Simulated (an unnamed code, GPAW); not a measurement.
# Polarisability and absorbance of two-dimensional TiTe2 (model structure), part 2 of 2

Aim: how much light one layer of TiTe2 (model structure) absorbs, and at which energies. The structure is a model built here, which may or may not match a known phase. The cell is first relaxed with the unnamed code.

GPAW 26.7.0; DFT, PBE, plane-wave PAW (GPAW data sets), scalar-relativistic, RPA, optical limit.

So far: The starting structure; Relaxation.

**3. Ground state**

First the ground state: is it a metal or has it a gap?

This step: DFT, PBE, plane-wave PAW (GPAW data sets), scalar-relativistic, ground state (GPAW 26.7.0).

The cell differs from the one that the last finished run ended in (c 30.548 → 19.478 Å).

gs.py

```python
from ase import Atoms
from ase.dft.bandgap import bandgap
from gpaw import GPAW, PW, FermiDirac

atoms = Atoms(['Te', 'Te', 'Ti'],
              cell=[[3.756672794368, 0.000000000000, 0.000000000000],
                    [-1.878336397184, 3.253374073628, 0.000000000000],
                    [0.000000000000, 0.000000000000, 19.478215740000]],
              scaled_positions=[[0.333333333333, 0.666666666667, 0.410582881100],
                                [0.666666666667, 0.333333333333, 0.589417118900],
                                [1.000000000000, 1.000000000000, 0.500000000000]],
              pbc=[True, True, False])
atoms.calc = GPAW(mode=PW(450), xc='PBE', kpts={'size': (7, 7, 1), 'gamma': True},
                  occupations=FermiDirac(0.05), maxiter=150, txt='gs.txt')
print('energy (eV)', atoms.get_potential_energy())
print('Fermi level (eV)', atoms.calc.get_fermi_level())
print('valence electrons', atoms.calc.get_number_of_electrons())
print('gap (eV)', bandgap(atoms.calc, output=None)[0])
print('direct gap (eV)', bandgap(atoms.calc, direct=True, output=None)[0])
atoms.calc.write('gs.gpw')
```

The run is started by

```console
OMP_NUM_THREADS=1 python gs.py
```

Numbers of over 12 decimals in the logs are rounded to 6 here.

What it wrote:

```text
__  _  _
 | _ |_)|_||  |
 |__||  | ||/\| - 26.7.0

Versions:
  Python: 3.12.14
  ASE:    3.29.0
  Numpy:  2.5.5
  Scipy:  1.18.1
  Libxc:  7.0.0

Input parameters:
  mode=PW(ecut=450.000000),
  kpts=MonkhorstPack(size=(7, 7, 1), gamma=True),
  maxiter=150,
  occupations=Occupations(name='fermi-dirac', width=0.05, fixmagmom=False),
  xc=XC(name='PBE')

Diagonalizing LCAO Hamiltonian
Converting LCAO to pw mode

            Te
             Ti

        Te

Atoms  # Å, Bohr magnetons
|   | symbol |         x |        y |         z |    initial magnetic moments |
| 0 |     Te | -0.000000 | 2.168916 |  7.997422 | ( 0.0000,  0.0000,  0.0000) |
| 1 |     Te |  1.878336 | 1.084458 | 11.480794 | ( 0.0000,  0.0000,  0.0000) |
| 2 |     Ti |  1.878336 | 3.253374 |  9.739108 | ( 0.0000,  0.0000,  0.0000) |

Unit cell  # Å
| periodic |         x |        y |         z |   lengths |     angles |
|      yes |  3.756673 | 0.000000 |  0.000000 |  3.756673 |  90.000000 |
|      yes | -1.878336 | 3.253374 |  0.000000 |  3.756673 |  90.000000 |
|       no |  0.000000 | 0.000000 | 19.478216 | 19.478216 | 120.000000 |

Number of symmetries: 12
Symmetry operations  # r_c * U_cc + t_c -> r_c
|    | kind |            matrix            |
|  0 |  σ   |  1, 1, 0,  0,-1, 0,  0, 0, 1 |
|  1 |  S6  |  1, 1, 0, -1, 0, 0,  0, 0,-1 |
|  2 |  E   |  1, 0, 0,  0, 1, 0,  0, 0, 1 |
|  3 |  C2  |  1, 0, 0, -1,-1, 0,  0, 0,-1 |
|  4 |  C2  |  0, 1, 0,  1, 0, 0,  0, 0,-1 |
|  5 |  C3  |  0, 1, 0, -1,-1, 0,  0, 0, 1 |
|  6 |  S6  |  0,-1, 0,  1, 1, 0,  0, 0,-1 |
|  7 |  σ   |  0,-1, 0, -1, 0, 0,  0, 0, 1 |
|  8 |  σ   | -1, 0, 0,  1, 1, 0,  0, 0, 1 |
|  9 |  i   | -1, 0, 0,  0,-1, 0,  0, 0,-1 |
| 10 |  C3  | -1,-1, 0,  1, 0, 0,  0, 0, 1 |
| 11 |  C2  | -1,-1, 0,  0, 1, 0,  0, 0,-1 |

BZ-sampling:
  Number of BZ points: 49
  Number of IBZ points: 8

  Monkhorst-Pack size: [7, 7, 1]
  Monkhorst-Pack shift: [0, 0, 0]

K-points  # in reciprocal-cell coordinates
|   |                                coordinates |     weight |
| 0 | (  0.00000000,   0.00000000,   0.00000000) | 0.02040816 |
| 1 | (  0.14285714,   0.00000000,   0.00000000) | 0.12244898 |
| 2 | (  0.28571429,  -0.14285714,   0.00000000) | 0.12244898 |
| 3 | (  0.28571429,   0.00000000,   0.00000000) | 0.12244898 |
| 4 | (  0.42857143,  -0.14285714,   0.00000000) | 0.24489796 |
| 5 | (  0.42857143,   0.00000000,   0.00000000) | 0.12244898 |
| 6 | (  0.42857143,   0.28571429,   0.00000000) | 0.12244898 |
| 7 | (  0.42857143,   0.42857143,   0.00000000) | 0.12244898 |

Plane wave coefficients: 5203
Cutoff: 450.000000 eV

Spin-components: 1 (collinear spins)
Bands:           19
Projectors:      16
Spin-degeneracy: 2
Datatype:        complex128

Parallelization:
  kpt:    1
  domain: 1
  band:   1

Density:
  Valence electrons: 24.0
  Components: 1
  Grid points: [20 20 96]
  Charge: 0.0  # |e|

Potential:
  Grid points: [20 20 96]

species:
  Te:
    name:    Tellurium
    id:
    Z:       52.0
    valence: 6
    core:    46
    charge:  0.0  # [|e|]
    compensation charges:
      type: gauss
      rc: 0.36  # [Å]
      lmax: 2
    cutoffs:
      filter: 2.09  # [Å]
      core: 3.17  # [Å]
    projectors
    | kind |    occ | energy [eV] | rcut [Å] |
    |   5s |  2.000 |     -15.089 |    1.180 |
    |   5p |  4.000 |      -5.955 |    1.196 |
    |    s |        |      12.123 |    1.180 |
    |    p |        |      21.256 |    1.196 |
    |    d |        |       0.000 |    1.238 |

    Using partial waves for Te as LCAO basis

  Ti:
    name:    Titanium
    id:
    Z:       22.0
    valence: 12
    core:    10
    charge:  0.0  # [|e|]
    compensation charges:
      type: gauss
      rc: 0.38  # [Å]
      lmax: 2
    cutoffs:
      filter: 2.23  # [Å]
      core: 1.02  # [Å]
    projectors
    | kind |    occ | energy [eV] | rcut [Å] |
    |   3s |  2.000 |     -62.623 |    1.270 |
    |   4s |  2.000 |      -4.466 |    1.270 |
    |   3p |  6.000 |     -38.862 |    1.058 |
    |   4p |  0.000 |      -1.466 |    1.058 |
    |   3d |  2.000 |      -4.258 |    1.058 |
    |    d |        |      22.953 |    1.058 |

    Using partial waves for Ti as LCAO basis

Reference energy: -392805.381149  # eV

eigensolver:
  PPCG
  Converge bands: occupied
  niter=2

density mixing:
  MSR1-Mixer
  Pratt-step length: 0.05
  Maximum mixing coefficient: 0.75
  Old densities: 10
  SVD Regularization: 0.005
  Good broyden scale: 1.0
  Trust region scale: 1.0
  Backstep threshold: 4.0
  History deletion threshold: 6.0
  Fourier metric: weight=20.0, sigma=0.015

occupation numbers:
  Fermi-Dirac:
    width: 0.0500  # eV

poisson solver:
  ecut: 3600.000000  # eV

xc functional:
  name: PBE with 2 nearest neighbor stencil

convergence criteria:
- Maximum [total energy] change in last 3 cyles: 0.0005 eV / valence electron
- Maximum integral of absolute [dens]ity change: 0.0001 electrons / valence electron
- Maximum integral of absolute [eigenst]ate change: 4e-08 eV^2 / valence electron
maximum number of iterations: 150

SCF iterations
|iter     |      energy | eigst |  dens |
|iter:   1||  -15.301711 | +0.01 |       |
|iter:   2||  -15.262808 | -2.03 | -1.20 |
|iter:   3||  -15.137751 | -1.60 | -1.23 |
|iter:   4||  -15.394250 | -1.78 | -1.59 |
|iter:   5||  -15.108280 | -1.93 | -1.26 |
|iter:   6||  -15.110972 | -3.36 | -2.08 |
|iter:   7||  -15.110794c| -4.11 | -2.69 |
|iter:   8||  -15.110806c| -4.93 | -3.30 |
|iter:   9||  -15.110807c| -5.66 | -3.94 |
|iter:  10||  -15.110807c| -6.12 | -4.51c|
|iter:  11||  -15.110807c| -6.64 | -5.00c|
|iter:  12||  -15.110807c| -7.04 | -5.39c|
|iter:  13||  -15.110807c| -7.44c| -5.89c|

Converged in 13 steps
Energy contributions relative to reference atoms: (reference = -392805.381149)

Energy contributions:
  Kinetic:          24.094021
  Coulomb:         -25.014689
  Zero:              0.287554
  External:          0.000000
  Xc:              -14.468507
  Entropy:          -0.018372
  Spinorbit:         0.000000
  ----------------------------
  Free energy:     -15.119994
  Extrapolated:    -15.110807

dipole moment: (-17.925078, 10.348926, -0.000552)  # |e|*Ang

Fermi level: -1.055
Eigenvalues  # (at kpt = [0.000, 0.000, 0.000])
| band index |      eig [eV] | occ [0-2] |
|          0 |       -58.510 |     2.000 |
|        ... |               |           |
|          2 |       -34.761 |     2.000 |
|          3 |       -34.731 |     2.000 |
|          4 |       -12.973 |     2.000 |
|          5 |       -12.150 |     2.000 |
|          6 |        -5.204 |     2.000 |
|          7 |        -2.471 |     2.000 |
|          8 |        -2.471 |     2.000 |
|          9 |        -2.418 |     2.000 |
|         10 |        -0.577 |     0.000 |
|         11 |        -0.577 |     0.000 |
|         12 |        -0.495 |     0.000 |
|         13 |         0.136 |     0.000 |
|         14 |         0.136 |     0.000 |
|         15 |         2.361 |     0.000 |
|         16 |         2.361 |     0.000 |
|         17 |         3.128 |     0.000 |
|         18 |         3.573 |     0.000 |

No gap
No difference between direct/indirect transitions
vacuum-level: 3.864  # V

--- standard output ---
energy (eV) -15.110807
Fermi level (eV) -1.055377
valence electrons 24.0
gap (eV) 0.0
direct gap (eV) 0.0
```

Read-outs, printed or worked out from the files:

| Item | Value |
| --- | --- |
| energy | -15.11 eV |
| Fermi energy | -1.055 eV |
| electrons | 24 |

There are states at the Fermi level within the smearing, so the occupations stay smeared and the carriers get a Drude term.

**4. Bands for the response**

The response needs many more empty bands than the density does.

This step: DFT, PBE, plane-wave PAW (GPAW data sets), scalar-relativistic, bands at fixed density (GPAW 26.7.0).

nscf.py

```python
from ase.dft.bandgap import bandgap
from gpaw import GPAW, FermiDirac

calc = GPAW('gs.gpw').fixed_density(kpts={'size': (24, 24, 1), 'gamma': True}, nbands=57, convergence={'bands': 51},
                                    occupations=FermiDirac(0.05), txt='nscf.txt')
print('gap (eV)', bandgap(calc, output=None)[0])
print('direct gap (eV)', bandgap(calc, direct=True, output=None)[0])
print('top band over the Fermi level (eV)', min(calc.get_eigenvalues(kpt=k)[50] for k in range(len(calc.get_ibz_k_points()))) - calc.get_fermi_level())
calc.write('full.gpw', mode='all')
```

The run is started by

```console
OMP_NUM_THREADS=1 python nscf.py
```

What it wrote:

```text
Diagonalizing LCAO Hamiltonian
Converting LCAO to pw mode
convergence criteria:
- Maximum integral of absolute [eigenst]ate change: 4e-08 eV^2 / valence electron
maximum number of iterations: 150

SCF iterations
|iter     |      energy | eigst |  dens |
|iter:   1||             | +3.50 |       |
|iter:   2||             | +2.11 |       |
|iter:   3||             | +1.20 |       |
|iter:   4||             | +0.09 |       |
|iter:   5||             | -0.87 |       |
|iter:   6||             | -1.76 |       |
|iter:   7||             | -2.54 |       |
|iter:   8||             | -3.29 |       |
|iter:   9||             | -3.96 |       |
|iter:  10||             | -4.64 |       |
|iter:  11||             | -5.26 |       |
|iter:  12||             | -5.90 |       |
|iter:  13||             | -6.44 |       |
|iter:  14||             | -6.97 |       |
|iter:  15||             | -7.36 |       |
|iter:  16||             | -7.75c|       |
SCF steps: 16
  __  _  _
 | _ |_)|_||  |
 |__||  | ||/\| - 26.7.0

Versions:
  Python: 3.12.14
  ASE:    3.29.0
  Numpy:  2.5.5
  Scipy:  1.18.1
  Libxc:  7.0.0

Input parameters:
  mode=PW(ecut=450.000000),
  convergence={'bands': 51},
  gpts=array([20, 20, 96]),
  kpts=MonkhorstPack(size=(24, 24, 1), gamma=True),
  maxiter=150,
  nbands=57,
  occupations=Occupations(name='fermi-dirac', width=0.05, fixmagmom=False),
  parallel={},
  xc=XC(name='PBE')

--- standard output ---
gap (eV) 0.0
direct gap (eV) 0.0
top band over the Fermi level (eV) 16.644157
```

**5. Dielectric function, RPA**

Transitions between filled and empty bands, summed over the zone, give the optical response, so mesh, band count and broadening shape it.

The induced potential is part of this response.

This step: DFT, PBE, plane-wave PAW (GPAW data sets), scalar-relativistic, RPA, optical limit (GPAW 26.7.0).

df.py

```python
from gpaw.response.df import DielectricFunction

df = DielectricFunction('full.gpw', frequencies={'type': 'nonlinear', 'domega0': 0.03, 'omega2': 8},
                        ecut=50,
                        eta=0.1,
                        nbands=51,
                        truncation='2D',
                        rate=0.2,
                        txt='df.txt')
for direction in ['x', 'z']:
    df.get_polarizability(xc='RPA', direction=direction, filename=f'df_{direction}.csv')
```

The run is started by

```console
OMP_NUM_THREADS=1 python df.py
```

What it wrote:

```text
Using integrator: PointIntegrator
NonLinearFrequencyDescriptor(from 0.000 to 76.487 eV, 515 points)
Nonperiodic BCs:  [False False  True]
Using integrator: PointIntegrator
NonLinearFrequencyDescriptor(from 0.000 to 76.487 eV, 515 points)
Nonperiodic BCs:  [False False  True]
Using integrator: PointIntegrator

Calculating chi0 body with:
    Ground state adapter containing:
    Number of spins: 1
    Number of kpoints: 576
    Number of irreducible kpoints: 61
    Number of completely occupied states: 10
    Number of partially occupied states: 13

    Linear response parametrization:
    q_c: [0.0, 0.0, 0.0]
    Number of frequency points: 515
    Planewave cutoff: 50.0
    Number of bands: 51
    Number of planewaves: 191
    Broadening (eta): 0.1

Integrating chi0 body.

Symmetries of q_c:
    Direct symmetries (Uq -> q): 12
    Indirect symmetries (TUq -> q): 0
In total 12 allowed symmetries.

61 groups of equivalent kpoints. 89.409722% reduction.

Integral kind: spectral function

Calculating chi0 optical extensions with:
    Ground state adapter containing:
    Number of spins: 1
    Number of kpoints: 576
    Number of irreducible kpoints: 61
    Number of completely occupied states: 10
    Number of partially occupied states: 13

    Linear response parametrization:
    Number of frequency points: 515
    Planewave cutoff: 50.0
    Number of bands: 51
    Number of planewaves: 191
    Broadening (eta): 0.1
Integrating chi0 head and wings.

Symmetries of q_c:
    Direct symmetries (Uq -> q): 12
    Indirect symmetries (TUq -> q): 0
In total 12 allowed symmetries.

61 groups of equivalent kpoints. 89.409722% reduction.

Integral kind: spectral function wings

Calculating drude chi0 with:
    Number of frequency points:515
    Plasma frequency decay rate: 0.2 eV

    Ground state adapter containing:
    Number of spins: 1
    Number of kpoints: 576
    Number of irreducible kpoints: 61
    Number of completely occupied states: 10
    Number of partially occupied states: 13

Symmetries of q_c:
    Direct symmetries (Uq -> q): 12
    Indirect symmetries (TUq -> q): 0
In total 12 allowed symmetries.

61 groups of equivalent kpoints. 89.409722% reduction.

Integral kind: intraband
Plasma frequency:
[[1.86-0.j 0.  +0.j 0.  +0.j]
 [0.  +0.j 1.86-0.j 0.  +0.j]
 [0.  +0.j 0.  +0.j 0.  +0.j]]
```

This step gave:

| Property | Result |
| --- | --- |
| strongest absorbance peak | 7.775 eV |
| peak absorbance | 13.14 % |

The absorbance of the free sheet, E ∥ x has structure finer than the step of the table below, so its rows give means over 0.5 eV, whole bins alone (the curve runs from 0.619 to 16.5 eV). Peaks (eV: height): 3.18: 13.0, 3.98: 12.8, 7.79: 13.1.

The absorbance of the free sheet, E ∥ x by photon energy; means over each step:

| photon energy (eV) | absorbance of the free sheet, E ∥ x (%) |
| --- | --- |
| 1.0 | 7.29 |
| 1.5 | 4.84 |
| 2.0 | 6.07 |
| 2.5 | 7.03 |
| 3.0 | 10.4 |
| 3.5 | 10.6 |
| 4.0 | 12.0 |
| 4.5 | 9.52 |
| 5.0 | 6.41 |
| 5.5 | 5.72 |
| 6.0 | 5.53 |
| 6.5 | 8.96 |
| 7.0 | 10.6 |
| 7.5 | 11.6 |
| 8.0 | 12.3 |
| 8.5 | 10.6 |
| 9.0 | 8.84 |
| 9.5 | 7.26 |
| 10.0 | 7.18 |
| 10.5 | 6.20 |
| 11.0 | 5.91 |
| 11.5 | 5.36 |
| 12.0 | 5.56 |
| 12.5 | 5.13 |
| 13.0 | 4.40 |
| 13.5 | 4.36 |
| 14.0 | 4.24 |
| 14.5 | 4.20 |
| 15.0 | 4.24 |
| 15.5 | 4.08 |
| 16.0 | 3.55 |

The Im polarisability per area has structure finer than the step of the table below, so its rows give means over 0.5 eV, whole bins alone (the curve runs from 0.619 to 16.5 eV). Peaks (eV: height): E ∥ x 3.18: 7.44, 3.98: 5.84, 7.73: 3.08.

Table of Im polarisability per area by photon energy; means over each step:

| photon energy (eV) | E ∥ x (Å) | E ∥ z (Å) |
| --- | --- | --- |
| 1.0 | 13.4 | 0.00124 |
| 1.5 | 5.37 | 0.00327 |
| 2.0 | 5.10 | 0.00737 |
| 2.5 | 4.76 | 0.00862 |
| 3.0 | 6.07 | 0.00686 |
| 3.5 | 5.37 | 0.00960 |
| 4.0 | 5.37 | 0.00967 |
| 4.5 | 3.70 | 0.0124 |
| 5.0 | 2.16 | 0.0204 |
| 5.5 | 1.74 | 0.0639 |
| 6.0 | 1.53 | 0.0715 |
| 6.5 | 2.38 | 0.0826 |
| 7.0 | 2.68 | 0.0777 |
| 7.5 | 2.76 | 0.0766 |
| 8.0 | 2.77 | 0.0879 |
| 8.5 | 2.22 | 0.109 |
| 9.0 | 1.70 | 0.146 |
| 9.5 | 1.30 | 0.163 |
| 10.0 | 1.22 | 0.197 |
| 10.5 | 0.992 | 0.183 |
| 11.0 | 0.900 | 0.193 |
| 11.5 | 0.775 | 0.196 |
| 12.0 | 0.772 | 0.212 |
| 12.5 | 0.681 | 0.237 |
| 13.0 | 0.557 | 0.263 |
| 13.5 | 0.531 | 0.321 |
| 14.0 | 0.497 | 0.330 |
| 14.5 | 0.475 | 0.377 |
| 15.0 | 0.464 | 0.476 |
| 15.5 | 0.432 | 0.611 |
| 16.0 | 0.362 | 0.710 |

Table of Re polarisability per area by photon energy:

| photon energy (eV) | E ∥ x (Å) | E ∥ z (Å) |
| --- | --- | --- |
| 1.0 | -10.1 | 0.451 |
| 1.5 | -0.648 | 0.455 |
| 2.0 | 1.05 | 0.460 |
| 2.5 | 1.43 | 0.458 |
| 3.0 | 2.50 | 0.466 |
| 3.5 | -0.478 | 0.472 |
| 4.0 | -0.936 | 0.484 |
| 4.5 | -2.01 | 0.499 |
| 5.0 | -1.41 | 0.523 |
| 5.5 | -1.03 | 0.529 |
| 6.0 | 0.235 | 0.523 |
| 6.5 | 0.441 | 0.519 |
| 7.0 | -0.266 | 0.529 |
| 7.5 | -0.0926 | 0.528 |
| 8.0 | -1.15 | 0.571 |
| 8.5 | -1.47 | 0.588 |
| 9.0 | -1.35 | 0.570 |
| 9.5 | -1.27 | 0.613 |
| 10.0 | -1.25 | 0.550 |
| 10.5 | -1.06 | 0.580 |
| 11.0 | -1.06 | 0.591 |
| 11.5 | -0.923 | 0.618 |
| 12.0 | -0.911 | 0.635 |
| 12.5 | -0.879 | 0.691 |
| 13.0 | -0.831 | 0.682 |
| 13.5 | -0.777 | 0.722 |
| 14.0 | -0.705 | 0.755 |
| 14.5 | -0.683 | 0.821 |
| 15.0 | -0.657 | 0.863 |
| 15.5 | -0.682 | 0.875 |
| 16.0 | -0.681 | 0.874 |
| 16.5 | -0.636 | 0.850 |

**6. Summary of results**

| Quantity | Value |
| --- | --- |
| strongest absorbance peak | 7.77 eV |
| peak absorbance | 13.1 % |

In words: At this level (PBE, RPA) the TiTe2 sheet is metallic or nearly so and absorbs 6.1 % of green light at normal incidence. In the base run the highest peak of the absorbance, the carriers’ rise at the lowest energies apart, is 13.1 % of normally incident light, at 7.77 eV (E ∥ x, up to 17 eV). The carriers' damping of 0.2 eV is typed, not computed; it shapes the response at the lowest energies. Spin-orbit coupling is left out although heavy atoms are present. The sum runs over mesh points, so small or evenly spaced maxima can still be ripples of the mesh. The curves end at 17 eV, about where the summed bands run out. GPAW gives the polarisability directly, with the Coulomb interaction cut off across the sheet. In this version of GPAW the matrix elements of the optical limit are incomplete, which can lower ε − 1 by up to a tenth where first-row anions or d states rule, and shift it by more in d metals. GPAW's carrier term has the form −ωp²/(ω + i·rate)², which damps like twice the rate and fails at low energy, so the curves leave the lowest energies out.

[Machine, clock and banner lines and Python warnings are left out of the logs.]

[Logs are printed without paths, hosts, clocks, repeated set-up lines and the standing remarks that a program may print on its own settings, such as how far it seeks lower states.]

[Hosts, paths, dates, database ids (printed as entryN), source tags and the programs' standing remarks are cut or masked in the printed files.]
